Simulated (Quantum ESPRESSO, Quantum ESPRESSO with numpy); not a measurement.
# What limits the mobility in CaS (Oldhamite)

Aim: how strongly do carriers in CaS (Oldhamite) couple to the lattice, and what mobility can be expected?

Main program and level: Quantum ESPRESSO 7.5; DFT PBE, scalar-relativistic, plane waves, GBRV ultrasoft pseudopotentials.

The database entry behind the starting cell differs from later determinations by our own check (0.1 to 0.3 % short, probably kX units), so it need not match the best structure at ambient conditions.

### Step 1. The structure

The structure is cubic, space group Fm-3m (No. 225). The conventional cell has a = 5.686 Å, b = 5.686 Å, c = 5.686 Å, α = 90.00°, β = 90.00°, γ = 90.00°. Nearest to Ca lie 6 S at 2.84 Å. Nearest to S lie 6 Ca at 2.84 Å. Farther neighbours and most contacts between anions are not listed.

### Step 2. Ground state

The self-consistent density of the unstrained cell, on which its band runs build.

File scf.in:

```
&CONTROL
  calculation = 'scf'
  prefix      = 'x'
  outdir      = './tmp'
  pseudo_dir  = './pseudo'
  tprnfor     = .true.
  tstress     = .true.
/
&SYSTEM
  ibrav       = 0
  nat         = 2
  ntyp        = 2
  ecutwfc     = 40.0
  ecutrho     = 240.0
  occupations = 'fixed'
  nbnd        = 10
/
&ELECTRONS
  conv_thr         = 1.0d-12
  mixing_beta      = 0.7
  electron_maxstep = 100
/
ATOMIC_SPECIES
 Ca     40.0780  Ca.upf
 S      32.0600  S.upf
CELL_PARAMETERS angstrom
     0.000000000    2.843000000    2.843000000
     2.843000000    0.000000000    2.843000000
     2.843000000    2.843000000    0.000000000
ATOMIC_POSITIONS crystal
 Ca     0.000000000   0.000000000   0.000000000
 S      0.500000000   0.500000000   0.500000000
K_POINTS automatic
 8 8 8 0 0 0
```

On the command line:

```bash
OMP_NUM_THREADS=1 mpirun -n 4 pw.x -nk 4 -in scf.in > scf.out
```

What it wrote:

```text
Program PWSCF v.7.5

     This program is part of the open-source Quantum ESPRESSO suite
     for quantum simulation of materials; please cite
         "P. Giannozzi et al., J. Phys.:Condens. Matter 21 395502 (2009);
         "P. Giannozzi et al., J. Phys.:Condens. Matter 29 465901 (2017);
         "P. Giannozzi et al., J. Chem. Phys. 152 154105 (2020);
     in publications or presentations arising from this work. More details at

     Message from routine setup:
[...]
Total force =     0.000000     Total SCF correction =     0.000000

     Computing stress (Cartesian axis) and pressure

          total   stress  (Ry/bohr**3)                   (kbar)     P=        7.43
   0.00005053  -0.00000000  -0.00000000            7.43       -0.00       -0.00
  -0.00000000   0.00005053  -0.00000000           -0.00        7.43       -0.00
  -0.00000000  -0.00000000   0.00005053           -0.00       -0.00        7.43

     Writing all to output data dir ./tmp/x.save/ :
     XML data file, charge density, pseudopotentials, collected wavefunctions

   JOB DONE.
[key lines of the parts left out:]
!    total energy              =     -99.34188616 Ry
convergence has been achieved in  15 iterations
```

The job ended after 3.9 s (4 MPI ranks of Arm Neoverse V2, shared host; peak memory 0.08 GiB; 15 s of CPU time).

Numbers from this step:

- free energy: -1351.6152 eV
- energy per atom: -675.8076 eV
- volume per atom: 22.98 Å³
- pressure: 0.743 GPa
- gap on the ground-state mesh: 2.355 eV

At this level the gap is 2.35 eV on the k-mesh of the self-consistent run, which can miss the band edges.

### Step 3. Effective masses

The curvature is taken from levels at small steps around each extremum, in 13 directions and at two step lengths.

File bands.in:

```
&CONTROL
  verbosity = 'high'
  calculation = 'bands'
  prefix      = 'x'
  outdir      = './tmp'
  pseudo_dir  = './pseudo'
/
&SYSTEM
  nbnd = 16
  ibrav       = 0
  nat         = 2
  ntyp        = 2
  ecutwfc     = 40.0
  ecutrho     = 240.0
  occupations = 'fixed'
/
&ELECTRONS
  diago_full_acc = .true.
  diago_thr_init = 1.0d-9
  conv_thr         = 1.0d-12
  mixing_beta      = 0.7
  electron_maxstep = 100
/
ATOMIC_SPECIES
 Ca     40.0780  Ca.upf
 S      32.0600  S.upf
CELL_PARAMETERS angstrom
     0.000000000    2.843000000    2.843000000
     2.843000000    0.000000000    2.843000000
     2.843000000    2.843000000    0.000000000
ATOMIC_POSITIONS crystal
 Ca     0.000000000   0.000000000   0.000000000
 S      0.500000000   0.500000000   0.500000000
K_POINTS crystal
 106
   0.000000000 -0.500000000 -0.500000000 1
   0.000000000 -0.481900900 -0.481900900 1
   0.018099100 -0.500000000 -0.481900900 1
   0.018099100 -0.481900900 -0.500000000 1
   0.012797996 -0.487202004 -0.474404007 1
  -0.012797996 -0.487202004 -0.500000000 1
   0.012797996 -0.474404007 -0.487202004 1
  -0.012797996 -0.500000000 -0.487202004 1
      [... 98 more points cut here ...]
```

On the command line:

```bash
OMP_NUM_THREADS=1 mpirun -n 4 pw.x -nk 4 -in bands.in > bands.out
```

What it wrote:

```text
[banner, memory and clock lines left out]
Program PWSCF v.7.5

     Atomic positions and unit cell read from directory:
     ./tmp/x.save/

     Message from routine setup:
     using ibrav=0 with symmetry is DISCOURAGED, use correct ibrav instead

     G-vector sticks info

     bravais-lattice index     =            0
     lattice parameter (alat)  =       7.5979  a.u.
     unit-cell volume          =     310.1396 (a.u.)^3
     number of atoms/cell      =            2
     number of atomic types    =            2
     number of electrons       =        16.00
[...]
k =-0.6815 0.0000-0.0000 (  1318 PWs)   bands (ev):

   -33.1101 -14.2245 -14.1498 -14.1498  -4.6295   3.7917   5.2701   5.2701
[...]
k =-0.7071 0.0256-0.0000 (  1316 PWs)   bands (ev):

[...]
k =-0.7071 0.0000 0.0256 (  1316 PWs)   bands (ev):

[...]
[... levels at further points cut ...]
          k = 0.0111-0.0111-0.0111 (  1363 PWs)   bands (ev):

   -33.1252 -14.1011 -14.1007 -14.1007  -5.2550   6.0650   6.0737   6.0737
    10.2448  10.2478  10.2478  10.2742  10.8439  10.8439  16.9473  19.1205

     XML data file, pseudopotentials, collected wavefunctions
```

Run time: 5.3 s. Hardware: 4 MPI ranks; peak memory 0.09 GiB; 21 s of CPU time.

This step gave:

```
gap                             : 2.355 eV
least direct gap at the extrema : 3.164 eV
```

Principal masses from central differences at 0.008 and 0.03 1/Å; none where several bands meet, where no mass tensor could be fitted or where the gap at the point is too small for a parabola; 0.04 and 0.08 1/Å away from Γ, extrapolated to zero step, since the plane-wave count jumps with k. Band extrema:

| band | point | k1 | k2 | k3 | valleys in the zone | degeneracy | E - E_VBM (eV) | direct gap there (eV) | m1 (m_e) | m2 (m_e) | m3 (m_e) | DOS mass of one valley (m_e) | conductivity mass (m_e) | non-parabolicity (1/eV) |
| --- | --- | --- | --- | --- | --- | --- | --- | --- | --- | --- | --- | --- | --- | --- |
| conduction | X | 0 | -0.5 | -0.5 | 3 | 1 | 2.355 | 3.164 | 0.311 | 0.311 | 1.42 | 0.516 | 0.42 | - |
| valence | Γ | 0 | 0 | 0 | 1 | 3 | 0 | 4.166 | - | - | - | - | - | - |

The refined gap is 2.355 eV, within a few meV of the value on the ground-state mesh. The valence top is threefold here, which spin–orbit coupling would split.

### Step 4. Deformation potentials

Levels of different cells share no zero. Differences between bands need none; single edges are taken against the potential at the nuclei and a deep semicore band.

This step: DFT PBE, scalar-relativistic, plane waves, GBRV ultrasoft pseudopotentials (Quantum ESPRESSO with numpy post-processing).

This step gave:

- bulk modulus: 60.3 GPa
- conduction volume potential: 5.813 eV, from the deepest semicore band
- valence volume potential: 3.555 eV, from the deepest semicore band
- C11: 131.3 GPa
- C12: 24.7 GPa
- C44: 33.8 GPa
- shear deformation potential b: -0.249 eV (Bir-Pikus, valence band at Γ)
- shear deformation potential d: -2.968 eV (Bir-Pikus, valence band at Γ)
- Ξu of the X valleys: 0.546 eV, Herring-Vogt Xi_u of that conduction valley
- effective acoustic potentials: 5.83, 5.01 eV, electrons and holes, as the scattering model takes them: the volume part, with a shear part where a uniaxial potential or b and d were obtained; below cubic symmetry the r.m.s. over the strain directions that were run, each counted once
- volume deformation potential of the gap: 2.259 eV, dE_gap/dlnV
- pressure coefficient of the gap: -37.4 meV/GPa

Central differences at +-0.01; hydro per unit volume strain; trig: xy = yz = xz; mean over a degenerate set; potential at the nuclei: smooth potential under a Gaussian of 0.2 Å, mean over atoms; neither reference gives absolute potentials. Deformation, by row:

| strain | band | point | kx (Å⁻¹) | ky (Å⁻¹) | kz (Å⁻¹) | dE/d(strain), from the electrostatic potential at the nuclei (eV) | the same from the deepest semicore band (eV) | lowest branch less the mean (eV) | highest branch less the mean (eV) |
| --- | --- | --- | --- | --- | --- | --- | --- | --- | --- |
| hydro | conduction | X | -1.105 | 0 | 0 | 4.359 | 5.813 | - | - |
| hydro | valence | Γ | 0 | 0 | 0 | 2.1 | 3.555 | 0 | 0 |
| zz | conduction | X | -1.105 | 0 | 0 | 4.177 | 5.634 | - | - |
| zz | conduction | X | 0 | 0 | -1.105 | 4.724 | 6.18 | - | - |
| zz | valence | Γ | 0 | 0 | 0 | 2.099 | 3.556 | -0.499 | 0.249 |
| trig | conduction | X | -1.105 | 0 | 0 | -0.019 | -0.015 | - | - |
| trig | valence | Γ | 0 | 0 | 0 | 0.004 | 0.008 | -10.28 | 5.14 |

One per cent more volume, by uniform scaling, moves the gap of 2.35 eV by +23 meV.

### Step 5. Linear response at Γ

The response to fields and displacements at Γ gives ε∞, the Born charges and the optical modes.

This step: DFT PBE, scalar-relativistic, plane waves, GBRV ultrasoft pseudopotentials (Quantum ESPRESSO 7.5).

File ph.in:

```
phonons
&INPUTPH
  prefix = 'x'
  outdir = './tmp'
  fildyn = 'g.dyn'
  tr2_ph = 1.0d-16
  epsil  = .true.
/
0.000000000 0.000000000 0.000000000
```

scf.in is that of step 2.

On the command line:

```bash
OMP_NUM_THREADS=1 mpirun -n 4 ph.x -nk 4 -in ph.in > ph.out
```

What it wrote:

```text
[banner, memory and clock lines left out]
Program PHONON v.7.5

     ./tmp/x.save/

     IMPORTANT: XC functional enforced from input :
     Exchange-correlation= PBE
                           (   1   4   3   4   0   0   0)
     Any further DFT definition will be discarded
     Please, verify this is what you really want

     G-vector sticks info

     Check: negative core charge=   -0.000001
     Reading collected, re-writing distributed wavefunctions in ./tmp/

     Number and degeneracy of irreps per q-point
       N         xq(1)         xq(2)         xq(3)   N irreps
[...]
freq (    1) =      -0.202265 [THz] =      -6.746837 [cm-1]
     freq (    2) =      -0.202265 [THz] =      -6.746837 [cm-1]
     freq (    3) =      -0.202265 [THz] =      -6.746837 [cm-1]
     freq (    4) =       6.629058 [THz] =     221.121580 [cm-1]
     freq (    5) =       6.629058 [THz] =     221.121580 [cm-1]
     freq (    6) =       6.629058 [THz] =     221.121580 [cm-1]
 **************************************************************************

     Mode symmetry, O_h (m-3m)  point group:

     freq (   1-   3) =         -6.7  [cm-1]   --> T_1u G_15  G_4- I
     freq (   4-   6) =        221.1  [cm-1]   --> T_1u G_15  G_4- I
```

Elapsed: 38 s, on 4 MPI ranks; peak memory 0.37 GiB; 2.5 min of CPU time.

Numbers from this step:

* Γ frequencies: -6.75, -6.75, -6.75, 221.1, 221.1, 221.1 cm⁻¹ (negative: imaginary), no sum rule, no LO-TO term
* Γ symmetry: T_1u G_15 G_4- I, T_1u G_15 G_4- I, T_1u G_15 G_4- I, T_1u G_15 G_4- I, T_1u G_15 G_4- I, T_1u G_15 G_4- I

ε∞:

```
5.03 0.00 0.00
0.00 5.03 0.00
0.00 0.00 5.03
```

Born charge (rows field, columns displacement), before the sum rule (e), principal values of the symmetric part by kind of site:

| atom | atoms with these values | low | middle | high | mean |
| --- | --- | --- | --- | --- | --- |
| Ca1 | 1 | 2.36 | 2.36 | 2.36 | 2.36 |
| S2 | 1 | -2.37 | -2.37 | -2.37 | -2.37 |

In full for Ca1:

```
2.36 0.00 0.00
0.00 2.36 0.00
0.00 0.00 2.36
```

Normalised displacements of the dynamical-matrix file; no sum rule. Modes at Γ, with each element's share of the kinetic energy (negative means imaginary):

| mode | frequency (cm⁻¹) | symmetry | Ca % | S % |
| --- | --- | --- | --- | --- |
| 1 | -6.7 | T_1u G_15 G_4- I | 55 | 45 |
| 2 | -6.7 | T_1u G_15 G_4- I | 55 | 45 |
| 3 | -6.7 | T_1u G_15 G_4- I | 55 | 45 |
| 4 | 221.1 | T_1u G_15 G_4- I | 45 | 55 |
| 5 | 221.1 | T_1u G_15 G_4- I | 45 | 55 |
| 6 | 221.1 | T_1u G_15 G_4- I | 45 | 55 |

Displacements in mode 6 (221.1 cm⁻¹), the largest set to 1:
```
Ca1  0.19 -0.20 -0.80
S2  -0.23  0.25  1.00
```

The ε∞ is isotropic, 5.03. Mean Born charge (rows field, columns displacement), before the sum rule: Ca1 2.36, S2 -2.37 e.

### Step 6. dynmat.x

The dynamical matrix is diagonalised with the sum rule, and the modes' dipoles give the ionic part of the static constant.

File dynmat.in:

```
&INPUT
  fildyn = 'g.dyn'
  asr    = 'simple'
  fileig = 'dynmat.eig'
  lperm  = .true.
/
```

On the command line:

```bash
dynmat.x -in dynmat.in > dynmat.out
```

What it wrote:

```text
[banner, memory and clock lines left out]
Program DYNMAT v.7.5

     Reading Dynamical Matrix from file g.dyn
     ...Force constants read
     ...epsilon and Z* read
     A direction for q was not specified:TO-LO splitting will be absent

     Polarizability (A^3 units)
     multiply by 0.427007 for Clausius-Mossotti correction
        14.722673   -0.000000    0.000000
         0.000000   14.722673    0.000000
         0.000000    0.000000   14.722673

     IR activities are in (D/A)^2/amu units

# mode   [cm-1]    [THz]      IR
    1     -0.00   -0.0000    0.0000
    2     -0.00   -0.0000    0.0000
    3     -0.00   -0.0000    0.0000
    4    221.27    6.6334    7.2382
    5    221.27    6.6334    7.2382
    6    221.27    6.6334    7.2382

Electronic dielectric permittivity tensor (relative, adimensional)
[...]
... with zone-center polar mode contributions
[...]
0.000000   11.886695    0.000000
         0.000000    0.000000   11.886695
```

Elapsed: 0.47 s, on 1 thread; peak memory 0.37 GiB.

Numbers from this step:

```yaml
frequencies: 0, 0, 0, 221.3, 221.3, 221.3 cm⁻¹
```

Unit eigenvectors of the mass-weighted matrix after the sum rule; no LO-TO term. The modes at Γ (shares of kinetic energy by element, %):

| mode | frequency (cm⁻¹) | symmetry | Ca % | S % |
| --- | --- | --- | --- | --- |
| 1 | 0.0 | T_1u G_15 G_4- I | 56 | 44 |
| 2 | 0.0 | T_1u G_15 G_4- I | 56 | 44 |
| 3 | 0.0 | T_1u G_15 G_4- I | 56 | 44 |
| 4 | 221.3 | T_1u G_15 G_4- I | 44 | 56 |
| 5 | 221.3 | T_1u G_15 G_4- I | 44 | 56 |
| 6 | 221.3 | T_1u G_15 G_4- I | 44 | 56 |

Each mode apart, no LO-TO term. Infrared lines, with heights relative to the strongest:

| position (cm⁻¹) | lines merged | label | IR intensity, relative |
| --- | --- | --- | --- |
| 221 | 3 | T_1u G_15 G_4- I | 100 |

ε₀ (ions relaxed, fixed cell):

```
11.89  0.00  0.00
 0.00 11.89  0.00
 0.00  0.00 11.89
```

The highest mode in this list at Γ, 221.3 cm⁻¹, has its largest share on S (56 % of the kinetic energy). The infrared spectrum is led by the line at 221 cm⁻¹ (T_1u G_15 G_4- I).

### Step 7. Zone-centre modes with the field of longitudinal waves

File dynmat.in:

```
&INPUT
  fildyn = 'g.dyn'
  asr    = 'simple'
  fileig = 'dynmat.eig'
  q(1)   = 1.0
  q(2)   = 0.0
  q(3)   = 0.0
/
```

On the command line:

```bash
dynmat.x -in dynmat.in > dynmat.out
```

What it wrote:

```text
[banner, memory and clock lines left out]
Program DYNMAT v.7.5

     Reading Dynamical Matrix from file g.dyn
     ...Force constants read
     ...epsilon and Z* read

     Polarizability (A^3 units)
     multiply by 0.427007 for Clausius-Mossotti correction
        14.722673   -0.000000    0.000000
         0.000000   14.722673    0.000000
         0.000000    0.000000   14.722673

     IR activities are in (D/A)^2/amu units

# mode   [cm-1]    [THz]      IR
    1     -0.00   -0.0000    0.0000
    2     -0.00   -0.0000    0.0000
    3     -0.00   -0.0000    0.0000
    4    221.27    6.6334    7.2382
    5    221.27    6.6334    7.2382
    6    340.29   10.2017    7.2382
```

Elapsed: 0.47 s, on 1 thread; peak memory 0.37 GiB.

This step gave:

| Item | Value |
| --- | --- |
| frequencies | 0, 0, 0, 221.3, 221.3, 340.3 cm⁻¹ |

[end of part 1 of 2]

[Launcher and loader lines and one remark on files are left out of these logs.]

[Logs are printed without paths, hosts, clocks, repeated set-up lines and the standing remarks that a program may print on its own settings, such as how far it seeks lower states.]

[Hosts, paths, dates, database ids (printed as entryN), source tags and the programs' standing remarks are cut or masked in the printed files.]
